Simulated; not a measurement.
**Relaxing CmSe2 (P4/nmm) (300 atoms)**

Aim: bring CmSe2 (P4/nmm) (300 atoms) to a nearby minimum of the energy and see what moves.

Calculated with an electronic-structure code; Kohn-Sham DFT, PBE, PAW (set soft_2), plane waves.

## (1) Set-up

The cell holds 300 atoms: 100 Cm and 200 Se. Its edges and angles: a = 20.480 Å, b = 20.480 Å, c = 16.738 Å, α = 90.0°, β = 90.0°, γ = 90.0°. It derives from CmSe2 (P4/nmm), repeated 5×5×2. CmSe2, space group P4/nmm, structure from the Crystallography Open Database, 5 x 5 x 2 conventional cells; every coordinate displaced by a Gaussian of 0.04 Å.

## (2) Single point at the start

A single point comes first, to see the forces before anything moves.

Contents of input.yaml:

```yaml
crystal:
  lattice:
    - [20.48, 0.0, 0.0]
    - [0.0, 20.48, 0.0]
    - [0.0, 0.0, 16.738]
  atoms:
    - { symbol: Cm, position: [0.09794, 0.00015, 0.13763], spin: 7.0 }
    - { symbol: Cm, position: [0.99997, 0.10292, 0.36381], spin: -7.0 }
    - { symbol: Se, position: [0.00211, 0.99958, 0.99767] }
    - { symbol: Se, position: [0.10013, 0.09901, 0.99706] }
    - { symbol: Se, position: [0.10078, 0.00285, 0.31524] }
    - { symbol: Se, position: [0.00297, 0.09874, 0.18728] }
    - { symbol: Cm, position: [0.09968, 0.00059, 0.64099], spin: -7.0 }
    - { symbol: Cm, position: [0.99851, 0.10096, 0.86431], spin: 7.0 }
    - { symbol: Se, position: [0.0009, 0.00096, 0.49992] }
    - { symbol: Se, position: [0.10165, 0.10096, 0.49689] }
    - { symbol: Se, position: [0.0975, 0.00161, 0.81604] }
    - { symbol: Se, position: [0.99918, 0.09953, 0.68394] }
    - { symbol: Cm, position: [0.10251, 0.20272, 0.13634], spin: 7.0 }
    - { symbol: Cm, position: [0.00058, 0.2986, 0.36541], spin: -7.0 }
    - { symbol: Se, position: [0.00126, 0.20236, 0.99756] }
    - { symbol: Se, position: [0.09783, 0.29721, 0.00067] }
    - { symbol: Se, position: [0.09871, 0.19945, 0.31501] }
    - { symbol: Se, position: [0.00086, 0.30481, 0.18766] }
    - { symbol: Cm, position: [0.1013, 0.19853, 0.63549], spin: -7.0 }
    - { symbol: Cm, position: [0.9984, 0.29973, 0.86237], spin: 7.0 }
    - { symbol: Se, position: [0.00198, 0.20174, 0.49924] }
    - { symbol: Se, position: [0.09852, 0.30322, 0.49801] }
    - { symbol: Se, position: [0.09954, 0.19819, 0.81121] }
    - { symbol: Se, position: [0.99703, 0.29965, 0.68793] }
    - { symbol: Cm, position: [0.09829, 0.40012, 0.13709], spin: 7.0 }
    - { symbol: Cm, position: [0.00017, 0.49994, 0.36537], spin: -7.0 }
    - { symbol: Se, position: [0.99989, 0.39995, 0.99535] }
    - { symbol: Se, position: [0.09597, 0.50005, 0.00099] }
    - { symbol: Se, position: [0.10065, 0.39783, 0.31457] }
    - { symbol: Se, position: [0.00131, 0.50003, 0.18746] }
    - { symbol: Cm, position: [0.10206, 0.39903, 0.63514], spin: -7.0 }
    - { symbol: Cm, position: [0.9962, 0.5015, 0.8664], spin: 7.0 }
    [... 262 atom lines left out ...]
    - { symbol: Cm, position: [0.90118, 0.80223, 0.63786], spin: -7.0 }
    - { symbol: Cm, position: [0.79961, 0.89766, 0.86315], spin: 7.0 }
    - { symbol: Se, position: [0.79817, 0.79995, 0.49853] }
    - { symbol: Se, position: [0.89736, 0.90075, 0.50295] }
    - { symbol: Se, position: [0.90018, 0.7996, 0.81675] }
    - { symbol: Se, position: [0.80117, 0.89885, 0.68578] }
magnetization:
  spin_polarized: true
kpoints:
  mp_grid: { grid: [1, 1, 1] }
hamiltonian:
  xc: pbe
scf:
  occupations: { method: fermi_dirac, width: 0.025 }
  lower_state_search: "off"
output:
  forces: true
```

Run with:

```sh
$ dft run input.yaml --threads 6 --pin off --max-ram 76800MiB --backend cuda --events-out ev --progress --plain --runs-dir out
```

Numbers of over 12 decimals in the logs are rounded to 6 here.

Output:

```text
Engine: dft, x86_64-unknown-linux-gnu
Pseudopotentials: kind: paw
Pseudopotential: Cm, paw, valence charge 18, recommended cutoff 420 eV (normal), Cm.paw
Pseudopotential: Se, paw, valence charge 16, recommended cutoff 420 eV (normal), Se.paw
[... 5 lines on functional and potentials left out ...]
device memory: the entry about to start is reckoned to put 76.3 GiB on a device that reports 78.6 GiB free
GPU FFT provider: cuFFT
GPU libraries: cuBLAS 13.8.2, cuFFT 12.4.0, cuSOLVER 12.3.4
Crystal: 300 atoms, lattice volume = 7020.426 Å³
Basis set: ecut = 420 eV, 137303 PW (Γ), exchange–correlation on 288×288×240 points (8 copies of the dense FFT grid, shifted against one another)
Bands: 3420, of which v1, the nominal top of the filled ones, is band 2500 counted from 1 (2499 counted from 0)
Symmetry: 1 space group operations
Space group: P1 (ITA 1), of the structure as read, at distance tolerance 1.9e-4 Å
Magnetic group: BNS 1.1 (UNI 1), of the structure as read, at distance tolerance 1.9e-4 Å
k-points: 1
[... 5 lines on functional and potentials left out ...]
Initial density: superposition of atomic densities (chi_scale 0.1, normalization cell, long waves kept (reshape's long-wave potential 0.35 eV rms))
Starting moments: Σ|m| = 700 μB on 100 of 300 sites
Starting magnetic order: compensated ferrimagnet; no operation exchanges its spin sublattices
Initial wavefunctions: pseudopotential atomic-orbital guess
GPU buffer pool allocated for 2488320 grid points (all kernels)
GPU transforms: local potential and band sums: pruned to the plane-wave sphere, on 144×144×120
Functional: x = pbe(κ = 0.804, μ = 0.219515), c = pbe(β = 0.066725)
SCF iter   1: F=—  HF=-2715411.368204 eV  |F-HF|=—  |Δ(HF+E_count)|=         —  Δρ=3.36e-1 (↑3.36e-1 ↓3.36e-1)  dr2=3.97e4  dr2_m=1.80e3  M=-0.087 μB ∫|m|=86.465 μB  β_m=0.03  ethr=3.10e-3  ⟨swp⟩=5.0  Hψ=20786  notcnv=0  defer=349
Mixer restart at iter 1: flushing history
preconditioner: auto → Kerker (q_TF=auto, 2.578 Å⁻¹)  [metal: Δε(μ)=0.002 eV  Ē_g=11.538 eV  σ=0.025 eV  W_gap=0.02  n_scr=2000 (ndim 8)  ℏωp=23.5 eV  f_vac=0.000  D(μ)=385.19/eV (n_scr^D=3708)]
spin=Collinear: Kerker preconditioning applied to the charge; magnetization (m = ρ↑ − ρ↓) channel mixes plain (no charge-response kernel on spin).
SCF iter   2: F=—  HF=-2714854.676566 eV  |F-HF|=—  |Δ(HF+E_count)|=    5.57e2  Δρ=2.94e-1 (↑2.92e-1 ↓2.94e-1)  dr2=3.25e4  dr2_m=1.26e3  M=-0.641 μB ∫|m|=135.250 μB  β_m=0.03  ethr=3.10e-3  ⟨swp⟩=2.0  Hψ=9985  notcnv=0  defer=1521
Mixer restart at iter 2: flushing history
SCF iter   3: F=—  HF=-2714410.126691 eV  |F-HF|=—  |Δ(HF+E_count)|=    4.45e2  Δρ=2.09e-1 (↑2.05e-1 ↓2.09e-1)  dr2=1.97e4  dr2_m=4.43e2  M=-4.534 μB ∫|m|=288.262 μB  β_m=0.03  ethr=3.10e-3  ⟨swp⟩=2.0  Hψ=9901  notcnv=0  defer=1484
Mixer restart at iter 3: flushing history
SCF iter   4: F=—  HF=-2714129.561701 eV  |F-HF|=—  |Δ(HF+E_count)|=    2.81e2  Δρ=1.37e-1 (↑1.37e-1 ↓1.34e-1)  dr2=1.04e4  dr2_m=1.07e2  M=3.990 μB ∫|m|=413.622 μB  β_m=0.04  ethr=3.10e-3  ⟨swp⟩=2.0  Hψ=8340  notcnv=0  defer=1389
Mixer restart at iter 4: flushing history
SCF iter   5: F=—  HF=-2713940.341975 eV  |F-HF|=—  |Δ(HF+E_count)|=    1.89e2  Δρ=9.64e-2 (↑9.43e-2 ↓9.64e-2)  dr2=5.43e3  dr2_m=1.33e2  M=-5.632 μB ∫|m|=509.180 μB  β_m=0.08  ethr=3.10e-3  ⟨swp⟩=3.0  Hψ=8240  notcnv=0  defer=1287
Mixer restart at iter 5: flushing history
[...]
spin-set hold released at iteration 15 (site moments' squared step at or under half its running peak, from the soft ceiling on): the magnetisation degrees of freedom join the quasi-Newton model from the next iteration; the mixer history was flushed
[...]
SCF iter  82: F=—  HF=-2713682.267313 eV  |F-HF|=—  |Δ(HF+E_count)|=   3.09e-3  Δρ=4.96e-4 (↑4.96e-4 ↓2.33e-4)  dr2=1.03e-2  dr2_m=7.92e-3  M=-5.562 μB ∫|m|=697.446 μB  β_m=0.65  ethr=1.23e-8  ⟨swp⟩=10.0  Hψ=19627  notcnv=0  defer=1450  recentre
SCF iter  83: F=—  HF=-2713682.267386 eV  |F-HF|=—  |Δ(HF+E_count)|=   7.30e-5  Δρ=5.71e-4 (↑5.71e-4 ↓1.93e-4)  dr2=2.05e-2  dr2_m=9.11e-3  M=-5.550 μB ∫|m|=697.463 μB  ethr=1.23e-8  ⟨swp⟩=3.0  Hψ=25888  notcnv=0
Mixer restart at iter 83: flushing history
iteration 83: the SCF's residuals had fallen too slowly under its mixing. It goes on by minimising its free energy, and can end on another state than longer mixing would; under `scf.algorithm: density_mixing` no SCF does so, but by `scf.convergence.dm_fallback`
SCF iter  84: F=—  HF=-2713683.092586 eV  |F-HF|=—  |Δ(HF+E_count)|=   8.25e-1  Δρ=1.35e-2 (↑1.35e-2 ↓2.11e-3)  dr2=1.91e1  dr2_m=3.80e0  M=-2.424 μB ∫|m|=700.599 μB  ethr=1.23e-8  ⟨swp⟩=7.5  Hψ=56823  notcnv=0
SCF iter  85: F=—  HF=-2713686.002476 eV  |F-HF|=—  |Δ(HF+E_count)|=    2.91e0  Δρ=4.63e-4 (↑3.74e-4 ↓4.63e-4)  dr2=5.00e-1  dr2_m=3.12e-3  M=-0.650 μB ∫|m|=702.005 μB  ethr=1.23e-8  ⟨swp⟩=7.0  Hψ=48420  notcnv=0
SCF iter  86: F=—  HF=-2713685.978940 eV  |F-HF|=—  |Δ(HF+E_count)|=   2.35e-2  Δρ=1.46e-4 (↑1.40e-4 ↓1.46e-4)  dr2=7.72e-2  dr2_m=3.09e-4  M=-0.333 μB ∫|m|=701.994 μB  ethr=1.23e-8  ⟨swp⟩=6.5  Hψ=40415  notcnv=0
SCF iter  87: F=—  HF=-2713685.975217 eV  |F-HF|=—  |Δ(HF+E_count)|=   3.72e-3  Δρ=2.57e-5 (↑2.39e-5 ↓2.57e-5)  dr2=1.67e-3  dr2_m=3.65e-6  M=0.033 μB ∫|m|=701.991 μB  ethr=1.23e-8  ⟨swp⟩=6.0  Hψ=34556  notcnv=0
SCF iter  88: F=—  HF=-2713685.975086 eV  |F-HF|=—  |Δ(HF+E_count)|=   1.31e-4  Δρ=3.91e-6 (↑3.91e-6 ↓3.45e-6)  dr2=2.78e-5  dr2_m=8.95e-8  M=0.035 μB ∫|m|=701.993 μB  ethr=1.23e-8  ⟨swp⟩=4.5  Hψ=26074  notcnv=0
SCF iter  89: F=—  HF=-2713685.975083 eV  |F-HF|=—  |Δ(HF+E_count)|=   2.37e-6  Δρ=1.13e-6 (↑1.08e-6 ↓1.13e-6)  dr2=2.88e-6  dr2_m=1.12e-8  M=0.033 μB ∫|m|=701.993 μB  ethr=5.56e-10  ⟨swp⟩=3.0  Hψ=23897  notcnv=0
SCF iter  90: F=—  HF=-2713685.975083 eV  |F-HF|=—  |Δ(HF+E_count)|=   2.18e-7  Δρ=3.43e-7 (↑3.43e-7 ↓3.09e-7)  dr2=2.16e-7  dr2_m=1.03e-9  M=0.034 μB ∫|m|=701.993 μB  ethr=5.77e-11  ⟨swp⟩=1.5  Hψ=24448  notcnv=0
```

The job ended after 9.7 min (1 × NVIDIA H100 80GB HBM3 with 6 threads of AMD EPYC 7R13 (Zen 3), shared host; peak memory 16 GiB).

The column dr2 measures how far the density is from self-consistency, as an energy; F and HF (Harris–Foulkes) agree once it is small.

That memory is the host's; the program planned up to 76.3 GiB on the GPU.

Residual by cycle:

cycle, log10 residual and a bar from the least value:
```
        1        4.6 ##############################
        9        3.1 ##########################
       17        3.0 ##########################
       25        2.6 #########################
       33        1.6 ######################
       41       -0.3 #################
       50       -1.4 ##############
       58       -0.4 #################
       66        0.5 ###################
       74       -1.2 ###############
       82       -2.0 ############
       90       -6.7
```

The run was cut off at its time limit.

After 90 cycles the residual stands at 2.2e-7.

[Logs are printed without paths, hosts, clocks, repeated set-up lines and the standing remarks that a program may print on its own settings, such as how far it seeks lower states.]

[Hosts, paths, dates, database ids (printed as entryN), source tags and the programs' standing remarks are cut or masked in the printed files.]
